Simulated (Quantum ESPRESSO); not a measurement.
## Angle-resolved view of the (100) face of bcc Be (8-atom slab)

Aim: the bands that angle-resolved photoemission would see on the (100) face of bcc Be (8-atom slab), and the vacuum level.

Main program and level: Quantum ESPRESSO 7.5; DFT, PBEsol, plane waves, ultrasoft GBRV pseudopotentials, scalar-relativistic.

This is not the structure that Be takes at ambient pressure and room temperature (hexagonal, No. 194); it is a model or a phase of other conditions.

### 1. Set-up

The structure is cubic, space group Im-3m (No. 229). Conventional cell: a = 2.506 Å, b = 2.506 Å, c = 2.506 Å, α = 90.00°, β = 90.00°, γ = 90.00°. Be has 8 Be at 2.17 Å nearest.

### 2. The crystal that the slab is cut from

The crystal itself, as given and without relaxation, is the reference for what the surface changes.

Input file scf.in:

```
&control
  calculation = 'scf'
  prefix = 'pes'
  outdir = './tmp'
  pseudo_dir = './pp'
  tprnfor = .true.
  tstress = .true.
/
&system
  ibrav = 0
  nat = 1
  ntyp = 1
  ecutwfc = 40.0
  ecutrho = 200.0
  occupations = 'smearing'
  nbnd = 6
  smearing = 'fd'
  degauss = 0.00367
/
&electrons
  conv_thr = 6e-09
  mixing_beta = 0.5
  electron_maxstep = 120
/
ATOMIC_SPECIES
Be 9.0122 be_pbesol_v1.4.uspp.F.UPF
CELL_PARAMETERS angstrom
 -1.253120951 1.253120951 1.253120951
 1.253120951 -1.253120951 1.253120951
 1.253120951 1.253120951 -1.253120951
ATOMIC_POSITIONS crystal
Be 0.000000000 0.000000000 0.000000000
K_POINTS automatic
12 12 12 0 0 0
```

Command:

```
$ OMP_NUM_THREADS=1 mpirun -n 4 pw.x -nk 4 -in scf.in > scf.out
```

The program printed:

```text
Program PWSCF v.7.5 starts

     This program is part of the open-source Quantum ESPRESSO suite
     for quantum simulation of materials; please cite
         "P. Giannozzi et al., J. Phys.:Condens. Matter 21 395502 (2009);
         "P. Giannozzi et al., J. Phys.:Condens. Matter 29 465901 (2017);
         "P. Giannozzi et al., J. Chem. Phys. 152 154105 (2020);
          URL
     in publications or presentations arising from this work. More details at

     Parallel version (MPI & OpenMP), running on       4 processor cores
     Number of MPI processes:                 4
     Threads/MPI process:                     1

     MPI processes distributed on     1 nodes
     78685 MiB available memory on the printing compute node when the environment starts

     Current dimensions of program PWSCF are:
     Max number of different atomic species (ntypx) = 10
     Max number of k-points (npk) =  40000
     Max angular momentum in pseudopotentials (lmaxx) =  4
     Message from routine setup:
     using ibrav=0 with symmetry is DISCOURAGED, use correct ibrav instead

     K-points division:     npool     =       4
     Subspace diagonalization in iterative solution of the eigenvalue problem:
     a serial algorithm will be used

     G-vector sticks info
     --------------------
     sticks:   dense  smooth     PW     G-vecs:    dense   smooth      PW
     Sum         249     205     95                 2491     1865     603

     Using Slab Decomposition

     bravais-lattice index     =            0
     lattice parameter (alat)  =       4.1016  a.u.
     unit-cell volume          =      53.1172 (a.u.)^3
     number of atoms/cell      =            1
     number of atomic types    =            1
     number of electrons       =         4.00
     number of Kohn-Sham states=            6
     kinetic-energy cutoff     =      40.0000  Ry
     charge density cutoff     =     200.0000  Ry
     scf convergence threshold =      6.0E-09
     mixing beta               =       0.5000
     number of iterations used =            8  plain     mixing
     Exchange-correlation= SLA  PW   PSX  PSC
                           (   1   4  10   8   0   0   0)

     celldm(1)=   4.101592  celldm(2)=   0.000000  celldm(3)=   0.000000
     celldm(4)=   0.000000  celldm(5)=   0.000000  celldm(6)=   0.000000

     crystal axes: (cart. coord. in units of alat)
               a(1) = (  -0.577350   0.577350   0.577350 )
               a(2) = (   0.577350  -0.577350   0.577350 )
               a(3) = (   0.577350   0.577350  -0.577350 )

     reciprocal axes: (cart. coord. in units 2 pi/alat)
               b(1) = ( -0.000000  0.866025  0.866025 )
               b(2) = (  0.866025 -0.000000  0.866025 )
               b(3) = (  0.866025  0.866025  0.000000 )

     PseudoPot. # 1 for Be read from file:
     ./pp/be_pbesol_v1.4.uspp.F.UPF
     Pseudo is Ultrasoft, Zval =  4.0
     Generated by new atomic code, or converted to UPF format
     Using radial grid of  769 points,  6 beta functions with:
                l(1) =   0
                l(2) =   0
                l(3) =   0
                l(4) =   1
                l(5) =   1
                l(6) =   2
     Q(r) pseudized with 10 coefficients,  rinner =    1.000   1.000   1.000
                                                       1.000   1.000

     atomic species   valence    mass     pseudopotential
     Be                4.00     9.01220     Be( 1.00)

     48 Sym. Ops., with inversion, found

   Cartesian axes

     site n.     atom                  positions (alat units)
         1        Be     tau(   1) = (   0.0000000   0.0000000   0.0000000  )

     number of k points=    72  Fermi-Dirac smearing, width (Ry)=  0.0037
                       cart. coord. in units 2pi/alat
        k(    1) = (   0.0000000   0.0000000   0.0000000), wk =   0.0011574
        k(    2) = (   0.0721688   0.0721688   0.0000000), wk =   0.0138889
        k(    3) = (   0.1443376   0.1443376   0.0000000), wk =   0.0138889
        k(    4) = (   0.2165064   0.2165064   0.0000000), wk =   0.0138889
        k(    5) = (   0.2886751   0.2886751   0.0000000), wk =   0.0138889
        k(    6) = (   0.3608439   0.3608439   0.0000000), wk =   0.0138889
        k(    7) = (  -0.4330127  -0.4330127   0.0000000), wk =   0.0069444
        k(    8) = (   0.1443376   0.0721688   0.0721688), wk =   0.0277778
        k(    9) = (   0.2165064   0.1443376   0.0721688), wk =   0.0555556
        k(   10) = (   0.2886751   0.2165064   0.0721688), wk =   0.0555556
        k(   11) = (   0.3608439   0.2886751   0.0721688), wk =   0.0555556
        k(   12) = (   0.4330127   0.3608439   0.0721688), wk =   0.0555556
        k(   13) = (   0.2886751   0.1443376   0.1443376), wk =   0.0277778
        k(   14) = (   0.3608439   0.2165064   0.1443376), wk =   0.0555556
        k(   15) = (   0.4330127   0.2886751   0.1443376), wk =   0.0555556
        k(   16) = (   0.5051815   0.3608439   0.1443376), wk =   0.0277778
[...]
k(   65) = (  -0.7216878  -0.1443376  -0.1443376), wk =   0.0092593
        k(   66) = (  -0.0000000  -0.0000000   0.5773503), wk =   0.0069444
        k(   67) = (   0.0000000  -0.0721688   0.6495191), wk =   0.0277778
        k(   68) = (  -0.8660254  -0.1443376  -0.1443376), wk =   0.0138889
        k(   69) = (  -0.7938566  -0.0721688  -0.1443376), wk =   0.0277778
        k(   70) = (   0.0000000   0.0000000   0.7216878), wk =   0.0069444
        k(   71) = (  -0.8660254  -0.0721688  -0.0721688), wk =   0.0138889
        k(   72) = (  -0.8660254  -0.8660254  -0.8660254), wk =   0.0011574

     Dense  grid:     2491 G-vectors     FFT dimensions: (  20,  20,  20)

     Smooth grid:     1865 G-vectors     FFT dimensions: (  18,  18,  18)

     Estimated max dynamical RAM per process >       4.46 MB

     Estimated total dynamical RAM >      16.00 MB

     Initial potential from superposition of free atoms

     starting charge       3.9998, renormalised to       4.0000
     Starting wfcs are    5 randomized atomic wfcs +    1 random wfcs

     total cpu time spent up to now is        0.5 secs

     per-process dynamical memory:     8.6 Mb

     Self-consistent Calculation

     iteration #  1     ecut=    40.00 Ry     beta= 0.50
     Davidson diagonalization with overlap
     ethr =  1.00E-02,  avg # of iterations =  4.4

     Threshold (ethr) on eigenvalues was too large:
     Diagonalizing with lowered threshold

     Davidson diagonalization with overlap
     ethr =  9.60E-06,  avg # of iterations =  4.1

     total cpu time spent up to now is        0.6 secs

[...]
total cpu time spent up to now is        0.6 secs

     total energy              =     -28.09132678 Ry
     estimated scf accuracy    <       0.00000012 Ry

     iteration #  4     ecut=    40.00 Ry     beta= 0.50
     Davidson diagonalization with overlap
     ethr =  3.12E-09,  avg # of iterations =  2.2

     total cpu time spent up to now is        0.7 secs

     End of self-consistent calculation

          k = 0.0000 0.0000 0.0000 (   225 PWs)   bands (ev):

   -90.2666  -2.6046  29.0027  29.0027  29.0027  40.3211

          k = 0.0722 0.0722 0.0000 (   219 PWs)   bands (ev):

   -90.2643  -2.3620  27.7753  28.0814  28.7167  37.6765

          k = 0.1443 0.1443 0.0000 (   225 PWs)   bands (ev):

   -90.2594  -1.6339  24.2493  26.2293  27.9310  35.2054

          k = 0.2165 0.2165 0.0000 (   227 PWs)   bands (ev):

   -90.2523  -0.4237  19.7530  24.4257  26.9002  32.9330

          k = 0.2887 0.2887 0.0000 (   221 PWs)   bands (ev):

   -90.2447   1.2372  15.4122  23.0298  25.9483  31.2951

          k = 0.3608 0.3608 0.0000 (   232 PWs)   bands (ev):

   -90.2402   3.1756  11.7849  22.1628  25.3019  30.3089

          k =-0.4330-0.4330 0.0000 (   234 PWs)   bands (ev):

   -90.2385   4.3832  10.0042  21.8699  25.0756  29.9797

          k = 0.1443 0.0722 0.0722 (   223 PWs)   bands (ev):

   -90.2609  -1.8764  26.0135  26.2383  27.7809  35.8635

          k = 0.2165 0.1443 0.0722 (   222 PWs)   bands (ev):

   -90.2546  -0.9048  22.0793  24.2411  26.4923  35.0245

          k = 0.2887 0.2165 0.0722 (   227 PWs)   bands (ev):

   -90.2478   0.5423  17.5950  22.6922  25.2350  33.8433

          k = 0.3608 0.2887 0.0722 (   228 PWs)   bands (ev):

   -90.2417   2.3962  13.5417  21.6074  24.2783  32.8669

          k = 0.4330 0.3608 0.0722 (   227 PWs)   bands (ev):

   -90.2381   4.2459  10.5574  21.0524  23.7711  32.3450

          k = 0.2887 0.1443 0.1443 (   224 PWs)   bands (ev):

   -90.2486   0.3112  19.4106  21.1317  25.0139  35.0608

          k = 0.3608 0.2165 0.1443 (   229 PWs)   bands (ev):

   -90.2427   1.9939  15.5222  19.4720  23.9176  35.4302

          k = 0.4330 0.2887 0.1443 (   230 PWs)   bands (ev):

   -90.2384   4.0076  11.9335  18.5987  23.2199  35.4187

          k = 0.5052 0.3608 0.1443 (   227 PWs)   bands (ev):

   -90.2366   5.3518  10.0438  18.3123  22.9806  35.3404

          k = 0.4330 0.2165 0.2165 (   224 PWs)   bands (ev):

[...]
k =-0.0000-0.0000 0.1443 (   221 PWs)   bands (ev):

[...]
k = 0.0000-0.0722 0.2165 (   221 PWs)   bands (ev):

[...]
k = 0.0000-0.1443 0.2887 (   222 PWs)   bands (ev):

[...]
k = 0.0722-0.0722 0.2887 (   222 PWs)   bands (ev):

[...]
k =-0.0000-0.2165 0.3608 (   229 PWs)   bands (ev):

[...]
k = 0.0722-0.1443 0.3608 (   229 PWs)   bands (ev):

[...]
k = 0.0000-0.2887 0.4330 (   228 PWs)   bands (ev):

[...]
k = 0.0722-0.2165 0.4330 (   227 PWs)   bands (ev):

[...]
k = 0.1443-0.1443 0.4330 (   227 PWs)   bands (ev):

[...]
k =-0.8660-0.3608-0.3608 (   228 PWs)   bands (ev):

[...]
k =-0.7939-0.2887-0.3608 (   226 PWs)   bands (ev):

[...]
k =-0.7217-0.2165-0.3608 (   225 PWs)   bands (ev):

[...]
k =-0.7217-0.2887-0.2887 (   225 PWs)   bands (ev):

[...]
k =-0.6495-0.2165-0.2887 (   225 PWs)   bands (ev):

[...]
k = 0.2887 0.2887 0.2887 (   234 PWs)   bands (ev):

[...]
k = 0.3608 0.3608 0.2887 (   228 PWs)   bands (ev):

[...]
k = 0.4330 0.4330 0.2887 (   228 PWs)   bands (ev):

[...]
k = 0.0000 0.0000 0.2887 (   213 PWs)   bands (ev):

[...]
k = 0.4330 0.3608 0.3608 (   228 PWs)   bands (ev):

[...]
k = 0.0000-0.0722 0.3608 (   225 PWs)   bands (ev):

[...]
k =-0.0000-0.1443 0.4330 (   228 PWs)   bands (ev):

[...]
k = 0.0722-0.0722 0.4330 (   229 PWs)   bands (ev):

[...]
k = 0.0000-0.2165 0.5052 (   225 PWs)   bands (ev):

[...]
k = 0.0722-0.1443 0.5052 (   227 PWs)   bands (ev):

[...]
k =-0.8660-0.2887-0.2887 (   226 PWs)   bands (ev):

[...]
k =-0.7939-0.2165-0.2887 (   228 PWs)   bands (ev):

[...]
k =-0.7217-0.1443-0.2887 (   227 PWs)   bands (ev):

[...]
k =-0.7217-0.2165-0.2165 (   230 PWs)   bands (ev):

[...]
k = 0.4330 0.4330 0.4330 (   216 PWs)   bands (ev):

[...]
k = 0.0000 0.0000 0.4330 (   233 PWs)   bands (ev):

[...]
k =-0.0000-0.0722 0.5052 (   232 PWs)   bands (ev):

[...]
k = 0.0000-0.1443 0.5774 (   227 PWs)   bands (ev):

[...]
k = 0.0722-0.0722 0.5774 (   227 PWs)   bands (ev):

[...]
k =-0.8660-0.2165-0.2165 (   232 PWs)   bands (ev):

[...]
k =-0.7939-0.1443-0.2165 (   230 PWs)   bands (ev):

[...]
k =-0.7217-0.1443-0.1443 (   224 PWs)   bands (ev):

[...]
k =-0.0000-0.0000 0.5774 (   233 PWs)   bands (ev):

[...]
k = 0.0000-0.0722 0.6495 (   228 PWs)   bands (ev):

[...]
k =-0.8660-0.1443-0.1443 (   234 PWs)   bands (ev):

   -90.2239   9.3784  11.8968  14.8078  22.7739  26.1830

          k =-0.7939-0.0722-0.1443 (   234 PWs)   bands (ev):

   -90.2228   9.9404  12.5406  14.1626  22.3635  24.6610

          k = 0.0000 0.0000 0.7217 (   236 PWs)   bands (ev):

   -90.2218   9.8920  14.1934  14.1934  20.0656  23.8429

          k =-0.8660-0.0722-0.0722 (   236 PWs)   bands (ev):

   -90.2205  11.9078  12.9670  13.8832  20.4786  21.7138

          k =-0.8660-0.8660-0.8660 (   236 PWs)   bands (ev):

   -90.2193  13.5727  13.5727  13.5727  19.4013  28.0133

     the Fermi energy is     9.8345 ev

!    total energy              =     -28.09132685 Ry
     estimated scf accuracy    <          9.1E-10 Ry
     smearing contrib. (-TS)   =      -0.00015919 Ry
     internal energy E=F+TS    =     -28.09116766 Ry

     The total energy is F=E-TS. E is the sum of the following terms:
     one-electron contribution =     -15.38713440 Ry
     hartree contribution      =       4.56334953 Ry
     xc contribution           =      -4.97296273 Ry
     ewald contribution        =     -12.29442006 Ry

     convergence has been achieved in   4 iterations

     Forces acting on atoms (cartesian axes, Ry/au):

     atom    1 type  1   force =     0.00000000    0.00000000    0.00000000

     Total force =     0.000000     Total SCF correction =     0.000000

     Computing stress (Cartesian axis) and pressure

          total   stress  (Ry/bohr**3)                   (kbar)     P=      -19.36
  -0.00013158   0.00000000   0.00000000          -19.36        0.00        0.00
   0.00000000  -0.00013158   0.00000000            0.00      -19.36        0.00
   0.00000000   0.00000000  -0.00013158            0.00        0.00      -19.36

     XML data file, charge density, pseudopotentials, collected wavefunctions

     Called by init_run:

     Called by electrons:

     Called by c_bands:

     Called by *egterg:

     Called by h_psi:
                                        0.00s GPU  (     383 calls)

     General routines

     Parallel routines

=------------------------------------------------------------------------------=
   JOB DONE.
=------------------------------------------------------------------------------=
```

It took 1.4 s on 4 MPI ranks of Intel Xeon 6975P-C (Granite Rapids), shared host; 4.6 s of CPU time.

Numbers from this step:

```
free energy  : -382.2020 eV
Fermi energy : 9.835 eV
pressure     : -1.936 GPa
```

The run ends at a pressure of -1.94 GPa.

[end of part 1 of 8]

[Logs are printed without paths, hosts, clocks, repeated set-up lines and the standing remarks that a program may print on its own settings, such as how far it seeks lower states.]

[Hosts, paths, dates, database ids (printed as entryN), source tags and the programs' standing remarks are cut or masked in the printed files.]

[Maps of the electrostatic potential energy from the unnamed code leave out the sawtooth potential of an applied field or a dipole correction, so their vacuum need not be flat; work functions include it.]
